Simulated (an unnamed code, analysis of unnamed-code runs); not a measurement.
# AlN (P6_3mc):Al_N (−1), core-level shifts

Aim: core-level binding energies of the atoms next to Al_N in AlN (P6_3mc), against far atoms. Model: a cell of 72 host atoms with 1 N taken out and 1 Al put in, relaxed beforehand.

Method: plane-wave PAW DFT, PBE; single point of a charged defect supercell with a full core hole on one atom; PAW set soft_1, in the unnamed code.

## (1) Set-up

The cell holds 72 atoms: 37 Al and 35 N. Cell: a = 9.389 Å, b = 9.389 Å, c = 10.035 Å, α = 90.0°, β = 90.0°, γ = 120.0°. It derives from AlN (space group P6_3mc). Nearest the centre at fractional (0.556, 0.444, 0.440): Al35 at 0.18 Å, Al58 at 2.18 Å, Al34 at 2.19 Å, Al26 at 2.20 Å, Al33 at 2.48 Å, Al37 at 2.88 Å, N59 at 3.15 Å, N11 at 3.15 Å. The cell carries charge −1.

Coordinates:

```xyz
72
Lattice="9.3893 0.0000 0.0000 -4.6946 8.1313 0.0000 0.0000 0.0000 10.0348" Properties=species:S:1:pos:R:3 pbc="T T T"
Al    1.5987    0.9266    2.5103
Al    0.0281    1.8305    5.0104
N     1.5396    0.8373    4.4383
N     0.0036    1.8202    1.9548
Al    1.5169    0.8699    7.5670
Al   -0.0129    1.8095   10.0694
N     1.5040    0.8803    9.4448
N    -0.0025    1.8129    6.9330
Al    0.0345    3.6443    2.5080
Al   -1.5675    4.5310    5.0204
N    -0.0240    3.6547    4.4430
N    -1.5679    4.5213    1.9462
Al   -0.0463    3.6009    7.5564
Al   -1.5678    4.5186   10.0742
N    -0.0480    3.5912    9.4398
N    -1.5680    4.5286    6.9362
Al   -1.5677    6.3313    2.5164
Al   -3.1211    7.2322    5.0234
N    -1.5679    6.3274    4.4411
N    -3.1320    7.2322    1.9396
Al   -1.5679    6.3266    7.5490
Al   -3.1362    7.2340   10.0753
N    -1.5679    6.3282    9.4666
N    -3.1271    7.2208    6.9415
Al    4.6553    0.9265    2.5103
Al    3.1299    1.5550    5.1978
N     4.7166    0.8354    4.4376
N     3.1269    1.7102    1.7044
Al    4.7372    0.8699    7.5675
Al    3.1269    1.7543    9.8657
N     4.7498    0.8805    9.4450
N     3.1271    1.6905    7.1171
Al    3.1260    3.6115    1.9440
Al    1.4026    4.7068    5.1951
Al    3.1263    3.5818    4.2436
N     1.4843    4.5722    1.7210
Al    3.1267    3.6045    7.3033
Al    1.5208    4.5474    9.8785
N     3.1267    3.6160    9.4180
N     1.4821    4.5750    7.0919
Al    1.5630    6.2995    2.5063
Al   -0.0144    7.2318    5.0236
N     1.5121    6.4138    4.4256
N    -0.0038    7.2323    1.9392
Al    1.5615    6.3835    7.5683
Al    0.0006    7.2340   10.0752
N     1.5686    6.3856    9.4454
N    -0.0087    7.2209    6.9417
Al    7.8217    0.9190    2.5482
Al    6.2265    1.8300    5.0102
N     7.8223    0.9356    4.4517
N     6.2505    1.8201    1.9548
Al    7.8217    0.9160    7.5270
Al    6.2668    1.8094   10.0696
N     7.8216    0.9139    9.4596
N     6.2565    1.8127    6.9331
Al    6.2192    3.6440    2.5080
Al    4.8523    4.7038    5.1963
N     6.2786    3.6543    4.4428
N     4.7683    4.5715    1.7222
Al    6.2999    3.6006    7.5569
Al    4.7324    4.5471    9.8793
N     6.3013    3.5913    9.4403
N     4.7714    4.5747    7.0920
Al    4.6906    6.2993    2.5062
Al    3.1269    7.2334    5.0033
N     4.7414    6.4114    4.4260
N     3.1269    7.2386    1.9512
Al    4.6922    6.3834    7.5684
Al    3.1269    7.2509   10.0693
N     4.6851    6.3851    9.4457
N     3.1269    7.2439    6.9316
```

The cell's shortest repeat is 9.4 Å.

## (2) A core hole on one atom

The cell is charged (−1), so each hole is a run of its own, at one more unit of charge.

Contents of core.qm1_M1.N_a/input.yaml:

```yaml
crystal:
  lattice:
    - [9.38927087, 9.0e-08, 0.0]
    - [-4.69463551, 8.13134706, 0.0]
    - [0.0, 0.0, 10.03480661]
  atoms:
    - { symbol: Al, position: [0.22724604169, 0.11395038076, 0.25016050725] }
    - { symbol: Al, position: [0.11555403903, 0.2251141705, 0.49930237558] }
    - { symbol: "N", position: [0.21546253428, 0.10297751611, 0.44229183679] }
    - { symbol: "N", position: [0.11230692115, 0.22385198332, 0.1948017318] }
    - { symbol: Al, position: [0.21504835163, 0.10698606195, 0.7540770054] }
    - { symbol: Al, position: [0.10988962324, 0.22253097486, 1.00344656961] }
    - { symbol: "N", position: [0.21431663642, 0.10826131763, 0.94120177084] }
    - { symbol: "N", position: [0.11121209819, 0.22294821683, 0.69089714478] }
    - { symbol: Al, position: [0.22775857736, 0.44817662889, 0.24992653619] }
    - { symbol: Al, position: [0.11166890025, 0.55723081243, 0.5003019498] }
    - { symbol: "N", position: [0.22216523029, 0.44945220418, 0.44276135169] }
    - { symbol: "N", position: [0.11102427243, 0.55603511322, 0.19394078887] }
    - { symbol: Al, position: [0.21649506514, 0.44284516338, 0.75302170617] }
    - { symbol: Al, position: [0.1108744261, 0.55570448511, 1.00392827051] }
    - { symbol: "N", position: [0.21570806089, 0.44164341196, 0.94070788107] }
    - { symbol: "N", position: [0.11146715493, 0.55693509957, 0.69121552845] }
    - { symbol: Al, position: [0.22234177884, 0.77862724307, 0.2507692481] }
    - { symbol: Al, position: [0.11229427314, 0.88941988656, 0.50060162987] }
    - { symbol: "N", position: [0.2220880477, 0.7781439597, 0.44257298735] }
    - { symbol: "N", position: [0.11114253392, 0.88942662015, 0.19328522962] }
    - { symbol: Al, position: [0.22203969203, 0.77804909739, 0.75227808377] }
    - { symbol: Al, position: [0.11080506898, 0.88964687987, 1.00403563545] }
    - { symbol: "N", position: [0.22213939095, 0.77824578827, 0.94337447455] }
    - { symbol: "N", position: [0.11095232706, 0.88801487701, 0.69174638449] }
    - { symbol: Al, position: [0.55278442591, 0.11393887564, 0.25015483273] }
    - { symbol: Al, position: [0.42896905705, 0.19124133937, 0.51797775321] }
    - { symbol: "N", position: [0.55370650637, 0.10274074486, 0.44222015535] }
    - { symbol: "N", position: [0.43818782647, 0.21031976414, 0.169848029] }
    - { symbol: Al, position: [0.55802268485, 0.10698629434, 0.75412946455] }
    - { symbol: Al, position: [0.44089659298, 0.21574059514, 0.9831529684] }
    - { symbol: "N", position: [0.56001576497, 0.10828018787, 0.94122521889] }
    - { symbol: "N", position: [0.43699684053, 0.2079034168, 0.70924285428] }
    - { symbol: Al, position: [0.5550043783, 0.44414817999, 0.19372324625] }
    - { symbol: Al, position: [0.43880588539, 0.57884063247, 0.51770856549] }
    - { symbol: Al, position: [0.55321006796, 0.44049222162, 0.42288326483] }
    - { symbol: "N", position: [0.43923359587, 0.56229112179, 0.17150317086] }
    - { symbol: Al, position: [0.55465321439, 0.44328246979, 0.72779190668] }
    - { symbol: Al, position: [0.4415921695, 0.55924757081, 0.98442442678] }
    - { symbol: "N", position: [0.55535739306, 0.44470113101, 0.93853213766] }
    - { symbol: "N", position: [0.43916408369, 0.56263594651, 0.70673307838] }
    - { symbol: Al, position: [0.55382577973, 0.77471941902, 0.24975908978] }
    - { symbol: Al, position: [0.4431560904, 0.88937415253, 0.50061463523] }
    - { symbol: "N", position: [0.55543791952, 0.78877492539, 0.44102569847] }
    - { symbol: "N", position: [0.44430954329, 0.88943225346, 0.19324730232] }
    - { symbol: Al, position: [0.55882876505, 0.78505249333, 0.7542072208] }
    - { symbol: Al, position: [0.44488884119, 0.88964671521, 1.00402715296] }
    - { symbol: "N", position: [0.55972107833, 0.78530661428, 0.94126395721] }
    - { symbol: "N", position: [0.44308854513, 0.8880279258, 0.69176441505] }
    - { symbol: Al, position: [0.88956080703, 0.11302149189, 0.25393409213] }
    - { symbol: Al, position: [0.7756771294, 0.22505163649, 0.49928087807] }
    - { symbol: "N", position: [0.89064307695, 0.11506652593, 0.44363080834] }
    - { symbol: "N", position: [0.77762835708, 0.22383326943, 0.19480346388] }
    - { symbol: Al, position: [0.88937260272, 0.11265558713, 0.75008663091] }
    - { symbol: Al, position: [0.77870375608, 0.22251801015, 1.00346380171] }
    - { symbol: N_a, position: [0.88922910247, 0.112390854, 0.94267973674] }
    - { symbol: "N", position: [0.77780836869, 0.22293123789, 0.69090021213] }
    - { symbol: Al, position: [0.88644611456, 0.44813866257, 0.24992568847] }
    - { symbol: Al, position: [0.80603219355, 0.57847778543, 0.51782773939] }
    - { symbol: "N", position: [0.8933993187, 0.44940956165, 0.44273489933] }
    - { symbol: "N", position: [0.78895215571, 0.56220866535, 0.17162532416] }
    - { symbol: Al, position: [0.89237788805, 0.44280964382, 0.75306893919] }
    - { symbol: Al, position: [0.78362573289, 0.55920521435, 0.98450672925] }
    - { symbol: "N", position: [0.8919447434, 0.4416567788, 0.94075332729] }
    - { symbol: "N", position: [0.78947467697, 0.56259607566, 0.7067393232] }
    - { symbol: Al, position: [0.88691031737, 0.77468866356, 0.24975511066] }
    - { symbol: Al, position: [0.77781717102, 0.88957246403, 0.4985922773] }
    - { symbol: "N", position: [0.89921919454, 0.78848445352, 0.44106204095] }
    - { symbol: "N", position: [0.77813590922, 0.8902055411, 0.19444346552] }
    - { symbol: Al, position: [0.89225610137, 0.78503217731, 0.75421209382] }
    - { symbol: Al, position: [0.77888299071, 0.8917173144, 1.00344008404] }
    - { symbol: "N", position: [0.89161430628, 0.7852498927, 0.94129165687] }
    - { symbol: "N", position: [0.77845913076, 0.8908557578, 0.69076052835] }
basis:
  ecutwfc: 420
  xc_grid: 2
hamiltonian:
  xc: pbe
  pseudopotentials: { kind: paw, core_hole: { N_a: "1s" }, paw: { folder: soft_1 } }
kpoints:
  mp_grid: { grid: [1, 1, 1] }
magnetization:
  spin_polarized: true
  initial_magnetization: 1
  spin_locking: { lock_magnetization: hard }
scf:
  occupations: { method: fermi_dirac, width: 0.01 }
  max_iter: 60
output: {}
```

Launch:

```
> dft run input.yaml --threads 4 --pin off --max-ram 7536MiB --backend cpu --events-out ev --progress --plain --runs-dir out
```

Numbers of over 12 decimals in the logs are rounded to 6 here.

What it wrote:

```text
[... repeated set-up lines and file paths are left out, and long positions are rounded to six places ...]
Engine: dft, aarch64-unknown-linux-gnu
Pseudopotentials: kind: paw
Pseudopotential: Al, paw, valence charge 3, recommended cutoff 420 eV (normal), soft_1/Al.paw
Pseudopotential: N, paw, valence charge 5, recommended cutoff 420 eV (normal), soft_1/N.paw
Pseudopotential: N_a, paw, valence charge 6, recommended cutoff 420 eV (normal), soft_1/N.paw, 1s core hole on 1 atom (core spin parallel to the valence's): core energy change +497.568866 eV an atom, in the total energy; [...]
Several datasets of one element share the cell: N, N_a
Functional definition: PBE
  parameter kappa = 0.804
  parameter beta = 0.066725
  exchange = pbe_x(kappa = kappa, mu = beta*pi^2/3)
  correlation = pbe_c(beta = beta)
Crystal: 72 atoms, lattice volume = 766.132 Å³
Basis set: ecut = 420 eV, 14913 PW (Γ), exchange–correlation on 128×128×144 points (8 copies of the dense FFT grid, shifted against one another)
Bands: 216, of which v1, the nominal top of the filled ones, is band 144 counted from 1 (143 counted from 0)
Symmetry: 1 space group operations
Space group: P1 (ITA 1), of the structure as read, at distance tolerance 9.2e-5 Å
Magnetic group: BNS 1.1 (UNI 1), of the structure as read, at distance tolerance 9.2e-5 Å
k-points: 1
Non-local potential: Al, projectors of the file, l = 0: 2, l = 1: 2, l = 2: 1
Non-local potential: N, projectors of the file, l = 0: 2, l = 1: 2, l = 2: 1
Non-local potential: N_a, projectors of the file, l = 0: 2, l = 1: 2, l = 2: 1
PAW form: soft (Blöchl's): semilocal exchange-correlation on the pseudo side does not see the compensation charge
PAW one-centre angular grid: Al, 110 points (default); XC on 64 Gauss nodes
PAW one-centre angular grid: N, 110 points (default); XC on 64 Gauss nodes
PAW one-centre angular grid: N_a, 110 points (default); XC on its mesh's 2281 points in the sphere
Initial density: superposition of atomic densities (chi_scale 0.1, normalization cell, long waves kept (reshape's long-wave potential 0.41 eV rms))
Starting moments: Σ|m| = 1 μB on 72 of 72 sites
Initial wavefunctions: pseudopotential atomic-orbital guess
Functional: x = pbe(κ = 0.804, μ = 0.219515), c = pbe(β = 0.066725)
SCF iter   1: F=—  HF=-33068.644318 eV  |F-HF|=—  |Δ(HF+E_count)|=         —  Δρ=6.74e-2 (↑6.74e-2 ↓6.71e-2)  dr2=1.77e2  dr2_m=1.43e-1  M=1.000 μB ∫|m|=1.251 μB  β_m=0.30  ethr=3.10e-3  ⟨swp⟩=6.0  Hψ=1890  notcnv=0  defer=36
preconditioner: auto → Resta (q_TF=auto, 2.316 Å⁻¹)  ε∞=3.7  [insulator: Δε(μ)=0.343 eV  Ē_g=13.838 eV  σ=0.010 eV  W_gap=1.00  n_scr=156 (ndim 8)  ℏωp=22.7 eV  f_vac=0.000  D(μ)=0.00/eV (n_scr^D=0)  ε∞_Penn≈3.7]
spin=Collinear: Resta preconditioning applied to the charge; magnetization (m = ρ↑ − ρ↓) channel mixes plain (no charge-response kernel on spin).
SCF iter   2: F=—  HF=-33028.482391 eV  |F-HF|=—  |Δ(HF+E_count)|=    4.02e1  Δρ=3.29e-2 (↑3.29e-2 ↓3.25e-2)  dr2=4.61e1  dr2_m=7.90e-2  M=1.000 μB ∫|m|=1.283 μB  β_m=0.43  ethr=3.10e-3  ⟨swp⟩=2.0  Hψ=794  notcnv=0  defer=134
SCF iter   3: F=—  HF=-33015.891254 eV  |F-HF|=—  |Δ(HF+E_count)|=    1.26e1  Δρ=1.38e-2 (↑1.38e-2 ↓1.36e-2)  dr2=4.23e0  dr2_m=1.68e-2  M=1.000 μB ∫|m|=1.393 μB  β_m=0.67  ethr=3.10e-3  ⟨swp⟩=3.5  Hψ=944  notcnv=0  defer=136
SCF iter   4: F=—  HF=-33015.264393 eV  |F-HF|=—  |Δ(HF+E_count)|=   6.27e-1  Δρ=2.10e-3 (↑2.02e-3 ↓2.10e-3)  dr2=9.31e-2  dr2_m=5.23e-4  M=1.000 μB ∫|m|=1.474 μB  β_m=0.78  ethr=1.47e-3  ⟨swp⟩=2.0  Hψ=512  notcnv=0  defer=136
SCF iter   5: F=—  HF=-33015.297335 eV  |F-HF|=—  |Δ(HF+E_count)|=   3.29e-2  Δρ=7.60e-4 (↑7.60e-4 ↓7.48e-4)  dr2=1.60e-2  dr2_m=4.69e-5  M=1.000 μB ∫|m|=1.491 μB  β_m=0.73  ethr=3.24e-5  ⟨swp⟩=3.0  Hψ=749  notcnv=0  defer=136
SCF iter   6: F=—  HF=-33015.297124 eV  |F-HF|=—  |Δ(HF+E_count)|=   2.11e-4  Δρ=2.90e-4 (↑2.84e-4 ↓2.90e-4)  dr2=2.08e-3  dr2_m=6.98e-6  M=1.000 μB ∫|m|=1.494 μB  β_m=0.75  ethr=5.56e-6  ⟨swp⟩=2.0  Hψ=592  notcnv=0  defer=136
SCF iter   7: F=—  HF=-33015.297682 eV  |F-HF|=—  |Δ(HF+E_count)|=   5.58e-4  Δρ=7.20e-5 (↑7.20e-5 ↓7.13e-5)  dr2=1.46e-4  dr2_m=9.79e-7  M=1.000 μB ∫|m|=1.495 μB  β_m=0.86  ethr=7.24e-7  ⟨swp⟩=2.0  Hψ=566  notcnv=0  defer=136
SCF iter   8: F=—  HF=-33015.297802 eV  |F-HF|=—  |Δ(HF+E_count)|=   1.20e-4  Δρ=3.24e-5 (↑3.18e-5 ↓3.24e-5)  dr2=3.08e-5  dr2_m=6.47e-8  M=1.000 μB ∫|m|=1.496 μB  β_m=0.75  ethr=5.09e-8  ⟨swp⟩=2.0  Hψ=582  notcnv=0  defer=136
SCF iter   9: F=—  HF=-33015.298540 eV  |F-HF|=—  |Δ(HF+E_count)|=   7.38e-4  Δρ=7.78e-6 (↑7.78e-6 ↓7.37e-6)  dr2=1.34e-6  dr2_m=1.88e-8  M=1.000 μB ∫|m|=1.496 μB  β_m=0.78  ethr=1.07e-8  ⟨swp⟩=2.0  Hψ=583  notcnv=0  defer=136
SCF iter  10: F=—  HF=-33015.298541 eV  |F-HF|=—  |Δ(HF+E_count)|=   5.10e-7  Δρ=1.87e-6 (↑1.84e-6 ↓1.87e-6)  dr2=8.05e-8  dr2_m=3.03e-9  M=1.000 μB ∫|m|=1.496 μB  β_m=0.84  ethr=3.48e-11  ⟨swp⟩=1.0  Hψ=1023  notcnv=0
SCF iter  11: F=-33015.298541 eV  HF=-33015.298541 eV  |F-HF|=1.46e-8  |Δ(HF+E_count)|=   5.54e-8  Δρ=9.80e-7 (↑9.80e-7 ↓9.23e-7)  dr2=2.47e-8  dr2_m=4.41e-10  M=1.000 μB ∫|m|=1.496 μB  ethr=2.81e-11  ⟨swp⟩=2.0  Hψ=727  notcnv=0
SCF 1 converged in 11 iterations: F = -33015.298541 eV  dr2 = 2.47e-8
  greatest PAW one-centre occupation: 0.863 electrons in one spin orbital (limit 2), on the N atom at site 54 (counted from 0), in its partial waves of l = 0
SCF converged after 11 iterations
Stability checked in part: among states of this total moment the steps that led to this state did not find it unstable. No probe was made; neither looks for a lower state of another moment (fixed_total_moment; see scf.lower_state_search)
Magnetization: 1.0000 μB (144.0000 up, 143.0000 down)
Absolute magnetization: 1.5050 μB (∫|ρ↑−ρ↓|, with the PAW one-centre terms)
Spin contamination: 0.0199 ħ² per cell (⟨S²⟩ above its minimum at these occupations)
Per-site moments (μB) at R_I (Å): [(-9.181155813052244e-5, 0.782540), (-0.000537833, 0.782457), (0.018091, 0.756012), [... 69 left out ...]
Free energy (F): -33015.298541 eV
Harris-Foulkes:  -33015.298541 eV  (|F-HF|=1.46e-8)
Internal energy: -33015.298541 eV  (E = F + TS)
E sigma→0 (E₀):  -33015.298541 eV
Fermi energy:    10.620871 (↑ 10.583792, ↓ 10.620882) eV
--- Per-component energies (eV) ---
  E_band       = 535.686403
  E_kinetic    = 5587.388457
  E_local      = -7827.524627  (includes V_loc(G=0)·N_el)
  E_nonlocal   = 1592.653994
  E_hartree    = 2932.294973
  E_xc         = -3554.267932
  E_vxc        = -3819.724479  (∫ρ·V_xc dr)
  E_paw        = -21821.133685  (= ΣΔE_a)
  E_vpaw       = -861.731714  (= ΣTr[D̂ρ^β])
  E_aug_tail   = 0.031135  (compensation charges beyond the density's cutoff)
  E_ewald      = -10422.309721
  E_core_change = 497.568866  (= ΣΔE_core)
  E_smearing   = -0.000000  (= −TS)
  E_closure    = -0.000000  (closes the sum)
  Σ components = -33015.298541   (vs F -33015.298541, Δ=0.00e0)
```

It took 10 s on 4 threads of Arm Neoverse V1, shared host; peak memory 1.2 GiB.

## (3) The other atoms

The same input with the label on another atom. Differences of total energies between atoms of one element are shifts of the binding energy; the hole's own image term cancels, but its interaction with the images of the charged defect depends on where it sits, and is left in.

```tsv
atom	shell	distance (Å)	shift from the farthest atom (eV)	time
Al35	2p	0.18	-3.69	9.8 s
Al58	2p	2.18	-1.12	11 s
Al33	2p	2.48	-0.80	10 s
Al37	2p	2.88	+0.22	11 s
Al14	2p	6.48	+0.00	11 s
N59	1s	3.15	-0.31	13 s
N55	1s	7.37	+0.00	10 s
```

## (4) Summary of results

* shift of Al 2p on Al35, 0.2 Å from the centre: -3.69 eV
* shift of Al 2p on Al58, 2.2 Å from the centre: -1.12 eV
* shift of Al 2p on Al33, 2.5 Å from the centre: -0.80 eV
* shift of N 1s on N59, 3.1 Å from the centre: -0.31 eV

What this shows: The largest shift is -3.69 eV, on Al35: a lower binding energy, as for an atom that has gained charge or whose hole is screened by the defect's electrons. Total-energy differences hold the final-state screening. The far atom is only some ångströms off, so it stands for the bulk roughly; holes see their images. What this leaves open: sampling at the zone centre alone can move energies of charged and open-shell states by tenths of an eV or more in cells of this size; PBE makes the gap too small and tends to spread out bound carriers.

[Logs are printed without paths, hosts, clocks, repeated set-up lines and the standing remarks that a program may print on its own settings, such as how far it seeks lower states.]

[Hosts, paths, dates, database ids (printed as entryN), source tags and the programs' standing remarks are cut or masked in the printed files.]

[For some hosts the program warned that the k-mesh of the response run may be too coarse for force constants and the static dielectric constant; such warnings are not shown here.]
